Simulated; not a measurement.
**P_Al in AlPO4 (P3_121), charge +1**

One charge state (+1) of a antisite in AlPO4 (P3_121), run in a cell of 72 host atoms with 1 Al taken out and 1 P put in.

Main program and level: unnamed code; plane-wave PAW DFT, PBEsol; relaxation and single points of a defect supercell at fixed charge in a uniform background.

## (1) The starting structure

The cell holds 72 atoms: 11 Al, 13 P and 48 O. Cell: a = 9.958 Å, b = 9.958 Å, c = 11.022 Å, α = 90.0°, β = 90.0°, γ = 120.0°. It derives from AlPO4 (space group P3_121). Nearest the centre at fractional (0.734, 0.500, 0.333): P55 at 0.00 Å, O52 at 1.74 Å, O67 at 1.74 Å, O65 at 1.75 Å, O44 at 1.75 Å, P41 at 3.11 Å, P60 at 3.11 Å, P23 at 3.11 Å. The cell carries charge +1.

Screening for the image-charge correction: ε∞ = (2.41, 2.41, 2.45), ε0 = 4.71, from a response run on this crystal (DFPT, PBEsol) at that run's own cell.

The cell's shortest repeat is 10.0 Å.

The total moment is held at 1 μB.

## (2) Relaxation, PBEsol

Each atom starts 0.05 Å or so off its site in a random direction: a symmetric start keeps its symmetry, and would miss off-centre moves and Jahn–Teller distortions. Forces are taken at one point at (¼, ¼, ¼). The cell holds 1 electron fewer than the neutral one, with a uniform background that keeps it neutral on the whole. The electron count is odd, so at least one spin is unpaired; this run locks the moment at 1 μB.

File qp1_M1.relax/input.yaml:

```yaml
crystal:
  lattice:
    - [9.957685, 6.0e-08, 0.0]
    - [-4.97884255, 8.62360814, 0.0]
    - [0.0, 0.0, 11.02217119]
  atoms:
    - { symbol: Al, position: [0.23358586, 0.0, 0.33333333] }
    - { symbol: Al, position: [0.0, 0.23358586, 0.66666667] }
    - { symbol: Al, position: [0.26641414, 0.26641414, 0.0] }
    - { symbol: P, position: [0.23366027, 0.0, 0.83333333] }
    - { symbol: P, position: [0.0, 0.23366027, 0.16666667] }
    - { symbol: P, position: [0.26633973, 0.26633973, 0.5] }
    - { symbol: O, position: [0.12864731, 0.20722959, 0.11620082] }
    - { symbol: O, position: [0.29277041, 0.42141772, 0.44953416] }
    - { symbol: O, position: [0.07858228, 0.37135269, 0.78286749] }
    - { symbol: O, position: [0.42141772, 0.29277041, 0.55046584] }
    - { symbol: O, position: [0.37135269, 0.07858228, 0.21713251] }
    - { symbol: O, position: [0.20722959, 0.12864731, 0.88379918] }
    - { symbol: O, position: [0.20768201, 0.14553231, 0.3975139] }
    - { symbol: O, position: [0.35446769, 0.0621497, 0.73084723] }
    - { symbol: O, position: [0.4378503, 0.29231799, 0.06418056] }
    - { symbol: O, position: [0.0621497, 0.35446769, 0.26915277] }
    - { symbol: O, position: [0.29231799, 0.4378503, 0.93581944] }
    - { symbol: O, position: [0.14553231, 0.20768201, 0.6024861] }
    - { symbol: Al, position: [0.23358586, 0.5, 0.33333333] }
    - { symbol: Al, position: [0.0, 0.73358586, 0.66666667] }
    - { symbol: Al, position: [0.26641414, 0.76641414, 0.0] }
    - { symbol: P, position: [0.23366027, 0.5, 0.83333333] }
    - { symbol: P, position: [0.0, 0.73366027, 0.16666667] }
    - { symbol: P, position: [0.26633973, 0.76633973, 0.5] }
    - { symbol: O, position: [0.12864731, 0.70722959, 0.11620082] }
    - { symbol: O, position: [0.29277041, 0.92141772, 0.44953416] }
    - { symbol: O, position: [0.07858228, 0.87135269, 0.78286749] }
    - { symbol: O, position: [0.42141772, 0.79277041, 0.55046584] }
    - { symbol: O, position: [0.37135269, 0.57858228, 0.21713251] }
    - { symbol: O, position: [0.20722959, 0.62864731, 0.88379918] }
    - { symbol: O, position: [0.20768201, 0.64553231, 0.3975139] }
    - { symbol: O, position: [0.35446769, 0.5621497, 0.73084723] }
    - { symbol: O, position: [0.4378503, 0.79231799, 0.06418056] }
    - { symbol: O, position: [0.0621497, 0.85446769, 0.26915277] }
    - { symbol: O, position: [0.29231799, 0.9378503, 0.93581944] }
    - { symbol: O, position: [0.14553231, 0.70768201, 0.6024861] }
    - { symbol: Al, position: [0.73358586, 0.0, 0.33333333] }
    - { symbol: Al, position: [0.5, 0.23358586, 0.66666667] }
    - { symbol: Al, position: [0.76641414, 0.26641414, 0.0] }
    - { symbol: P, position: [0.73366027, 0.0, 0.83333333] }
    - { symbol: P, position: [0.5, 0.23366027, 0.16666667] }
    - { symbol: P, position: [0.76633973, 0.26633973, 0.5] }
    - { symbol: O, position: [0.62864731, 0.20722959, 0.11620082] }
    - { symbol: O, position: [0.79277041, 0.42141772, 0.44953416] }
    - { symbol: O, position: [0.57858228, 0.37135269, 0.78286749] }
    - { symbol: O, position: [0.92141772, 0.29277041, 0.55046584] }
    - { symbol: O, position: [0.87135269, 0.07858228, 0.21713251] }
    - { symbol: O, position: [0.70722959, 0.12864731, 0.88379918] }
    - { symbol: O, position: [0.70768201, 0.14553231, 0.3975139] }
    - { symbol: O, position: [0.85446769, 0.0621497, 0.73084723] }
    - { symbol: O, position: [0.9378503, 0.29231799, 0.06418056] }
    - { symbol: O, position: [0.5621497, 0.35446769, 0.26915277] }
    - { symbol: O, position: [0.79231799, 0.4378503, 0.93581944] }
    - { symbol: O, position: [0.64553231, 0.20768201, 0.6024861] }
    - { symbol: P, position: [0.73358586, 0.5, 0.33333333] }
    - { symbol: Al, position: [0.5, 0.73358586, 0.66666667] }
    - { symbol: Al, position: [0.76641414, 0.76641414, 0.0] }
    - { symbol: P, position: [0.73366027, 0.5, 0.83333333] }
    - { symbol: P, position: [0.5, 0.73366027, 0.16666667] }
    - { symbol: P, position: [0.76633973, 0.76633973, 0.5] }
    - { symbol: O, position: [0.62864731, 0.70722959, 0.11620082] }
    - { symbol: O, position: [0.79277041, 0.92141772, 0.44953416] }
    - { symbol: O, position: [0.57858228, 0.87135269, 0.78286749] }
    - { symbol: O, position: [0.92141772, 0.79277041, 0.55046584] }
    - { symbol: O, position: [0.87135269, 0.57858228, 0.21713251] }
    - { symbol: O, position: [0.70722959, 0.62864731, 0.88379918] }
    - { symbol: O, position: [0.70768201, 0.64553231, 0.3975139] }
    - { symbol: O, position: [0.85446769, 0.5621497, 0.73084723] }
    - { symbol: O, position: [0.9378503, 0.79231799, 0.06418056] }
    - { symbol: O, position: [0.5621497, 0.85446769, 0.26915277] }
    - { symbol: O, position: [0.79231799, 0.9378503, 0.93581944] }
    - { symbol: O, position: [0.64553231, 0.70768201, 0.6024861] }
  host:
    repeats: [2, 2, 1]
    atoms:
      - { symbol: Al, position: [0.46717172, 0.0, 0.33333333] }
      - { symbol: Al, position: [0.0, 0.46717172, 0.66666667] }
      # ... 16 more atoms of the perfect host
total_charge: 1
basis:
  ecutwfc: 420
  xc_grid: 2
hamiltonian:
  xc: pbesol
kpoints:
  mp_grid: { grid: [1, 1, 1], shift: [0.25, 0.25, 0.25] }
magnetization:
  spin_polarized: true
  initial_magnetization: 1
  spin_locking: { lock_magnetization: hard }
scf:
  occupations: { method: fixed }
  max_iter: 100
output:
  forces: true
  charged_corrections:
    epsilon: [2.41, 2.41, 2.45]
    static_epsilon: 4.71
    defect_position: [0.733586, 0.5, 0.333333]
relax:
  f_tol: 0.02
  max_steps: 80
  random_displacement: { amplitude: 0.05, seed: 3026 }
checkpoint:
  write: "../qp1_M1.relax.run"
  compress: false
  write_wavefunctions: true
  write_every: 100000
```

Launch:

```console
> dft run input.yaml --threads 4 --pin off --max-ram 7536MiB --backend cpu --events-out ev --progress --plain --runs-dir out
```

Numbers of over 12 decimals in the logs are rounded to 6 here.

The program printed:

```text
[... repeated set-up lines and file paths are left out, and long positions are rounded to six places ...]
Engine: dft, x86_64-unknown-linux-gnu
Pseudopotentials: kind: paw
Pseudopotential: Al, paw, valence charge 3, recommended cutoff 420 eV (normal), Al.paw
Pseudopotential: P, paw, valence charge 5, recommended cutoff 420 eV (normal), P.paw
Pseudopotential: O, paw, valence charge 6, recommended cutoff 420 eV (normal), O.paw
Functional definition: PBEsol
  exchange = pbesol_x
  correlation = pbesol_c
Crystal: 72 atoms, lattice volume = 946.487 Å³
Basis set: ecut = 420 eV, 18493 PW (Γ), exchange–correlation on 144×144×150 points (8 copies of the dense FFT grid, shifted against one another)
Bands: 265, of which v1, the nominal top of the filled ones, is band 193 counted from 1 (192 counted from 0)
Symmetry: 1 space group operations
k-points: 1
Non-local potential: Al, projectors of the file, l = 0: 2, l = 1: 2, l = 2: 1
Non-local potential: P, projectors of the file, l = 0: 2, l = 1: 2, l = 2: 2
Non-local potential: O, projectors of the file, l = 0: 2, l = 1: 2, l = 2: 1
PAW form: soft (Blöchl's): semilocal exchange-correlation on the pseudo side does not see the compensation charge
PAW frozen core: Al, regenerated for the run's functional, and the local potential with it (the file was generated under x = pbe(κ = 0.804, μ = 0.219515), c = pbe(β = 0.066725))
PAW frozen core: P, regenerated for the run's functional, and the local potential with it (the file was generated under x = pbe(κ = 0.804, μ = 0.219515), c = pbe(β = 0.066725))
PAW frozen core: O, regenerated for the run's functional, and the local potential with it (the file was generated under x = pbe(κ = 0.804, μ = 0.219515), c = pbe(β = 0.066725))
PAW one-centre angular grid: Al, 110 points (default); XC on 64 Gauss nodes
PAW one-centre angular grid: P, 110 points (default); XC on 64 Gauss nodes
PAW one-centre angular grid: O, 110 points (default); XC on 64 Gauss nodes
Initial density: superposition of atomic densities (chi_scale 0.1, normalization cell, long waves kept (reshape's long-wave potential 0.04 eV rms))
Starting moments: Σ|m| = 1 μB on 72 of 72 sites
Initial wavefunctions: pseudopotential atomic-orbital guess
Functional: x = pbesol(κ = 0.804, μ = 0.123457), c = pbesol(β = 0.046)
SCF iter   1: F=—  HF=-42414.892460 eV  |F-HF|=—  |Δ(HF+E_count)|=         —  Δρ=6.25e-2 (↑6.13e-2 ↓6.25e-2)  dr2=1.34e2  dr2_m=1.97e-1  M=1.000 μB ∫|m|=1.035 μB  β_m=0.30  ethr=3.10e-3  ⟨swp⟩=5.0  Hψ=1881  notcnv=0  defer=136
preconditioner: auto → Resta (q_TF=auto, 2.348 Å⁻¹)  ε∞=3.1  [insulator: Δε(μ)=2.483 eV  Ē_g=14.062 eV  n_scr=212 (ndim 8)  ℏωp=20.5 eV  f_vac=0.017  ε∞_Penn≈3.1]
spin=Collinear: Resta preconditioning applied to the charge; magnetization (m = ρ↑ − ρ↓) channel mixes plain (no charge-response kernel on spin).
SCF iter   2: F=—  HF=-42382.621749 eV  |F-HF|=—  |Δ(HF+E_count)|=    3.23e1  Δρ=2.94e-2 (↑2.85e-2 ↓2.94e-2)  dr2=2.98e1  dr2_m=1.10e-1  M=1.000 μB ∫|m|=1.036 μB  β_m=0.42  ethr=3.10e-3  ⟨swp⟩=3.5  Hψ=961  notcnv=0  defer=140
SCF iter   3: F=—  HF=-42375.230526 eV  |F-HF|=—  |Δ(HF+E_count)|=    7.39e0  Δρ=1.26e-2 (↑1.25e-2 ↓1.26e-2)  dr2=2.97e0  dr2_m=2.52e-2  M=1.000 μB ∫|m|=1.112 μB  β_m=0.68  ethr=3.10e-3  ⟨swp⟩=4.0  Hψ=1126  notcnv=0  defer=140
SCF iter   4: F=—  HF=-42374.983074 eV  |F-HF|=—  |Δ(HF+E_count)|=   2.47e-1  Δρ=1.30e-3 (↑1.30e-3 ↓1.29e-3)  dr2=7.09e-2  dr2_m=5.55e-4  M=1.000 μB ∫|m|=1.099 μB  β_m=0.73  ethr=7.72e-4  ⟨swp⟩=3.5  Hψ=884  notcnv=0  defer=141
SCF iter   5: F=—  HF=-42375.026034 eV  |F-HF|=—  |Δ(HF+E_count)|=   4.30e-2  Δρ=7.06e-4 (↑6.47e-4 ↓7.06e-4)  dr2=1.50e-2  dr2_m=1.27e-4  M=1.000 μB ∫|m|=1.076 μB  β_m=0.79  ethr=1.84e-5  ⟨swp⟩=5.0  Hψ=935  notcnv=0  defer=141
SCF iter   6: F=—  HF=-42375.038294 eV  |F-HF|=—  |Δ(HF+E_count)|=   1.23e-2  Δρ=4.49e-4 (↑4.09e-4 ↓4.49e-4)  dr2=5.38e-3  dr2_m=1.42e-5  M=1.000 μB ∫|m|=1.066 μB  β_m=0.71  ethr=3.89e-6  ⟨swp⟩=3.0  Hψ=788  notcnv=0  defer=141
SCF iter   7: F=—  HF=-42375.038146 eV  |F-HF|=—  |Δ(HF+E_count)|=   1.48e-4  Δρ=7.79e-5 (↑7.79e-5 ↓7.65e-5)  dr2=2.08e-4  dr2_m=7.83e-7  M=1.000 μB ∫|m|=1.065 μB  β_m=0.80  ethr=1.40e-6  ⟨swp⟩=2.5  Hψ=894  notcnv=0  defer=141
SCF iter   8: F=—  HF=-42375.038410 eV  |F-HF|=—  |Δ(HF+E_count)|=   2.65e-4  Δρ=4.80e-5 (↑4.80e-5 ↓4.69e-5)  dr2=6.71e-5  dr2_m=2.83e-7  M=1.000 μB ∫|m|=1.065 μB  β_m=0.73  ethr=5.39e-8  ⟨swp⟩=3.0  Hψ=960  notcnv=0  defer=141
SCF iter   9: F=—  HF=-42375.038428 eV  |F-HF|=—  |Δ(HF+E_count)|=   1.77e-5  Δρ=1.38e-5 (↑1.34e-5 ↓1.38e-5)  dr2=5.61e-6  dr2_m=8.07e-8  M=1.000 μB ∫|m|=1.065 μB  β_m=0.75  ethr=2.60e-9  ⟨swp⟩=3.0  Hψ=1812  notcnv=0
SCF iter  10: F=-42375.038436 eV  HF=-42375.038435 eV  |F-HF|=4.14e-7  |Δ(HF+E_count)|=   7.07e-6  Δρ=4.81e-6 (↑4.81e-6 ↓4.57e-6)  dr2=6.92e-7  dr2_m=7.99e-9  M=1.000 μB ∫|m|=1.065 μB  ethr=1.46e-9  ⟨swp⟩=4.0  Hψ=1377  notcnv=0
SCF 1 converged in 10 iterations: F = -42375.038436 eV  dr2 = 6.92e-7
  greatest PAW one-centre occupation: 0.911 electrons in one spin orbital (limit 2), on the P atom at site 54 (counted from 0), in its partial waves of l = 0
relax step   1: F+E_penalty+E_count = -42375.03843558 eV  Δ(F+E_penalty+E_count) = +0.000e0 eV  max|allowed force component| = 7.589e0 eV/Å  Δτ_max = 0.0000 Å  (10 SCF iters, dr2 threshold 1.00e-5 eV, accepted)
[... the SCF cycles and remarks between the steps are left out from here to the last step ...]
relax step   2: F+E_penalty+E_count = -42377.29163519 eV  Δ(F+E_penalty+E_count) = -2.253e0 eV  max|allowed force component| = 5.011e0 eV/Å  Δτ_max = 0.0436 Å  (6 SCF iters, dr2 threshold 1.00e-4 eV, accepted)
relax step   3: F+E_penalty+E_count = -42378.73971884 eV  Δ(F+E_penalty+E_count) = -1.448e0 eV  max|allowed force component| = 1.187e0 eV/Å  Δτ_max = 0.1382 Å  (7 SCF iters, dr2 threshold 1.00e-4 eV, accepted)
relax step   4: F+E_penalty+E_count = -42379.12400844 eV  Δ(F+E_penalty+E_count) = -3.843e-1 eV  max|allowed force component| = 8.755e-1 eV/Å  Δτ_max = 0.2000 Å  (7 SCF iters, dr2 threshold 8.81e-5 eV, accepted)
relax step   5: F+E_penalty+E_count = -42379.33482068 eV  Δ(F+E_penalty+E_count) = -2.108e-1 eV  max|allowed force component| = 5.352e-1 eV/Å  Δτ_max = 0.2000 Å  (7 SCF iters, dr2 threshold 4.79e-5 eV, accepted)
relax step   6: F+E_penalty+E_count = -42379.33578343 eV  Δ(F+E_penalty+E_count) = -9.628e-4 eV  max|allowed force component| = 1.308e0 eV/Å  Δτ_max = 0.1439 Å  (6 SCF iters, dr2 threshold 1.00e-4 eV, accepted)
relax step   7: F+E_penalty+E_count = -42379.49562359 eV  Δ(F+E_penalty+E_count) = -1.598e-1 eV  max|allowed force component| = 3.043e-1 eV/Å  Δτ_max = 0.0621 Å  (5 SCF iters, dr2 threshold 1.00e-4 eV, accepted)
relax step   8: F+E_penalty+E_count = -42379.56774590 eV  Δ(F+E_penalty+E_count) = -7.212e-2 eV  max|allowed force component| = 4.309e-1 eV/Å  Δτ_max = 0.2000 Å  (8 SCF iters, dr2 threshold 5.79e-6 eV, accepted)
relax step   9: F+E_penalty+E_count = -42379.60847907 eV  Δ(F+E_penalty+E_count) = -4.073e-2 eV  max|allowed force component| = 2.813e-1 eV/Å  Δτ_max = 0.0328 Å  (6 SCF iters, dr2 threshold 1.16e-5 eV, accepted)
relax step  10: F+E_penalty+E_count = -42379.72733073 eV  Δ(F+E_penalty+E_count) = -1.189e-1 eV  max|allowed force component| = 2.989e-1 eV/Å  Δτ_max = 0.2000 Å  (7 SCF iters, dr2 threshold 3.37e-5 eV, accepted)
relax step  11: F+E_penalty+E_count = -42379.70900396 eV  Δ(F+E_penalty+E_count) = +1.833e-2 eV  max|allowed force component| = 3.105e-1 eV/Å  Δτ_max = 0.1480 Å  (7 SCF iters, dr2 threshold 3.81e-5 eV, rejected (line search))
relax step  12: F+E_penalty+E_count = -42379.76507718 eV  Δ(F+E_penalty+E_count) = -3.775e-2 eV  max|allowed force component| = 1.003e-1 eV/Å  Δτ_max = 0.0740 Å  (9 SCF iters, accepted)
relax step  13: F+E_penalty+E_count = -42379.76060963 eV  Δ(F+E_penalty+E_count) = +4.468e-3 eV  max|allowed force component| = 2.242e-1 eV/Å  Δτ_max = 0.1000 Å  (8 SCF iters, dr2 threshold 1.13e-6 eV, rejected (line search))
relax step  14: F+E_penalty+E_count = -42379.77483169 eV  Δ(F+E_penalty+E_count) = -9.755e-3 eV  max|allowed force component| = 2.763e-2 eV/Å  Δτ_max = 0.0500 Å  (9 SCF iters, accepted)
relax step  15: F+E_penalty+E_count = -42379.77677775 eV  Δ(F+E_penalty+E_count) = -1.946e-3 eV  max|allowed force component| = 1.777e-2 eV/Å  Δτ_max = 0.0372 Å  (8 SCF iters, accepted)
relax step  16: F+E_penalty+E_count = -42379.77699503 eV  Δ(F+E_penalty+E_count) = -2.173e-4 eV  max|allowed force component| = 3.482e-2 eV/Å  Δτ_max = 0.0323 Å  (8 SCF iters, accepted)
relax step  17: F+E_penalty+E_count = -42379.77726883 eV  Δ(F+E_penalty+E_count) = -2.738e-4 eV  max|allowed force component| = 1.943e-2 eV/Å  Δτ_max = 0.0062 Å  (5 SCF iters, dr2 threshold 5.02e-7 eV, accepted)
iter 1 solved again at ethr=7.44e-11 eV; its pass at ethr=3.10e-3 eV (dr2=2.87e-7 eV) is discarded
SCF iter   1: F=—  HF=-42379.777269 eV  |F-HF|=—  |Δ(HF+E_count)|=         —  Δρ=2.87e-6 (↑2.75e-6 ↓2.87e-6)  dr2=2.87e-7  dr2_m=1.30e-9  M=1.000 μB ∫|m|=1.050 μB  β_m=0.30  ethr=7.44e-11  ⟨swp⟩=1.0  Hψ=1206  notcnv=0  defer=141
SCF iter   2: F=—  HF=-42379.777269 eV  |F-HF|=—  |Δ(HF+E_count)|=  1.89e-10  Δρ=1.57e-6 (↑1.53e-6 ↓1.57e-6)  dr2=1.16e-7  dr2_m=7.52e-10  M=1.000 μB ∫|m|=1.050 μB  β_m=0.48  ethr=7.44e-11  ⟨swp⟩=2.0  Hψ=662  notcnv=0  defer=141
SCF iter   3: F=-42379.777269 eV  HF=-42379.777269 eV  |F-HF|=1.80e-8  |Δ(HF+E_count)|=   4.47e-8  Δρ=6.93e-7 (↑6.84e-7 ↓6.93e-7)  dr2=2.82e-8  dr2_m=1.23e-10  M=1.000 μB ∫|m|=1.050 μB  ethr=2.60e-11  ⟨swp⟩=3.5  Hψ=1211  notcnv=0
SCF 18 converged in 3 iterations: F = -42379.777269 eV  dr2 = 2.82e-8
relax step  18: F+E_penalty+E_count = -42379.77726893 eV  Δ(F+E_penalty+E_count) = -1.001e-7 eV  max|allowed force component| = 1.945e-2 eV/Å  Δτ_max = 0.0000 Å  (3 SCF iters, accepted)
NSCF: frozen V_eff on 1 k-points
the band table was solved once a step of the walk had ended and its energy, with any forces and stress, was formed, with the checks that follow a solve (2849 applications of the Hamiltonian). They found nothing against the state; [...]
SCF converged after 3 iterations
Magnetization: 1.0000 μB (193.0000 up, 192.0000 down)
Absolute magnetization: 1.0564 μB (∫|ρ↑−ρ↓|, with the PAW one-centre terms)
Spin contamination: 0.0021 ħ² per cell (⟨S²⟩ above its minimum at these occupations)
Per-site moments (μB) at R_I (Å): [(-3.0133522828936093e-6, 0.717222), (0.000139073, 0.714891), (-3.366359260415344e-5, 0.718916), [... 69 left out ...]
Free energy (F): -42379.777269 eV
Harris-Foulkes:  -42379.777269 eV  (|F-HF|=1.80e-8)
Internal energy: -42379.777269 eV  (E = F + TS)
E sigma→0 (E₀):  -42379.777269 eV
Fermi energy:    4.179711 (↑ 4.179711, ↓ 2.097184) eV
--- Per-component energies (eV) ---
  E_band       = -1904.323634
  E_kinetic    = 9805.666696
  E_local      = -25126.446363  (includes V_loc(G=0)·N_el)
  E_nonlocal   = 2829.350426
  E_hartree    = 9055.308435
  E_xc         = -4744.053240
  E_vxc        = -5622.251905  (∫ρ·V_xc dr)
  E_paw        = -19558.671458  (= ΣΔE_a)
  E_vpaw       = -1901.379324  (= ΣTr[D̂ρ^β])
  E_aug_tail   = 0.121288  (compensation charges beyond the density's cutoff)
  E_ewald      = -14643.556650
  E_core_change = 2.503598  (= ΣΔE_core)
  E_smearing   = -0.000000  (= −TS)
  E_closure    = -0.000000  (closes the sum)
  E_deformation_potential = 11.265051  (in the stress; not in F)
  Σ components = -42379.777269   (vs F -42379.777269, Δ=0.00e0)
--- Forces (eV/Å), atoms counted from 1 ---
  atom   1  Al    -0.00166446    -0.00015379    -0.00326619
  atom   2  Al     0.00028246    -0.00043650    -0.00202092
  [... 20 atoms left out ...]
  atom  23  P      0.00248714     0.00980103    -0.00664844
  [... 10 atoms left out ...]
  atom  34  O      0.00086544    -0.00332218    -0.00302026
  [... 6 atoms left out ...]
  atom  41  P      0.00957273     0.00489412    -0.00180055
  atom  42  P     -0.00255776     0.00091733    -0.01280620
  [... 1 atom left out ...]
  atom  44  O     -0.00684658     0.00553102    -0.00569641
  [... 7 atoms left out ...]
  atom  52  O     -0.00318332    -0.00305104    -0.00376727
  [... 2 atoms left out ...]
  atom  55  P      0.00547667    -0.01297060     0.00460230
  [... 4 atoms left out ...]
  atom  60  P     -0.00285269     0.00369096     0.00417244
  [... 4 atoms left out ...]
  atom  65  O      0.00159988     0.00482026     0.00048968
  [... 1 atom left out ...]
  atom  67  O      0.00477171    -0.01160370    -0.01945346
  [... 5 atoms left out ...]
  max |Σ_I F_I| component: 6.95e-5 eV/Å
--- Charged-cell corrections in eV (Makov–Payne, q = +1.000 e, ε = 4.710) ---
  F (periodic)     = -42379.777269  (uncorrected; the corrections below are reported, never added to it)
  E_corr1          = +0.440740  (monopole, q²α_M/2εL)
  F Makov-Payne    = -42379.336529  (F + E_corr1; no measured alignment; for a localised charge, not one spread in a band: unchecked)
  no potential alignment in this run, which stands beside a crystal: run the host's input off dft write-host-input, and read the two finished runs by dft place-levels (neither reads a slab, a wire or a sheet, whose cell leaves a vacuum)
--- Band table (eV) ---
  k-point 0 ↑: bands = ["-19.1097", "-18.4719", "-18.3010", "-18.2435", [... 257 left out ...] "13.4089", "13.4812", "13.5051", "13.5665"]
  k-point 0 ↓: bands = ["-19.0203", "-18.4466", "-18.2275", "-18.1871", [... 257 left out ...] "13.4158", "13.4905", "13.5160", "13.5737"]
--- Relaxed structure (18 steps of the walk, 16 accepted, 0 SCFs on fresh bases) ---
  F+E_penalty+E_count = -42379.77726893 eV   max|allowed force component| = 1.945e-2 eV/Å
  atoms:
    - { symbol: Al, position: [0.234278, -0.001905, 0.334814] }
    - { symbol: Al, position: [-0.002890, 0.242230, 0.663542] }
    [... 20 atoms left out ...]
    - { symbol: P, position: [-0.009235, 0.725954, 0.172028] }
    [... 10 atoms left out ...]
    - { symbol: O, position: [0.063448, 0.843835, 0.273757] }
    [... 6 atoms left out ...]
    - { symbol: P, position: [0.503920, 0.220547, 0.161421] }
    - { symbol: P, position: [0.764847, 0.274794, 0.494878] }
    [... 1 atom left out ...]
    - { symbol: O, position: [0.791218, 0.436451, 0.438401] }
    [... 7 atoms left out ...]
    - { symbol: O, position: [0.603779, 0.324141, 0.271767] }
    [... 2 atoms left out ...]
    - { symbol: P, position: [0.722065, 0.500485, 0.333445] }
    [... 4 atoms left out ...]
    - { symbol: P, position: [0.783617, 0.780364, 0.505330] }
    [... 4 atoms left out ...]
    - { symbol: O, position: [0.855496, 0.564477, 0.228855] }
    [... 1 atom left out ...]
    - { symbol: O, position: [0.779327, 0.676787, 0.394780] }
    [... 5 atoms left out ...]
```

It took 4.2 min on 4 threads of Intel Xeon 6975P-C (Granite Rapids), shared host; peak memory 2.9 GiB; 16 min of CPU time.

(Continued in part 2 of 2.)

[Logs are printed without paths, hosts, clocks, repeated set-up lines and the standing remarks that a program may print on its own settings, such as how far it seeks lower states.]

[Hosts, paths, dates, database ids (printed as entryN), source tags and the programs' standing remarks are cut or masked in the printed files.]

[A defect's name tells the site on which it was built; relaxed atoms can leave that site.]

[For some hosts the program warned that the k-mesh of the response run may be too coarse for force constants and the static dielectric constant; such warnings are not shown here.]
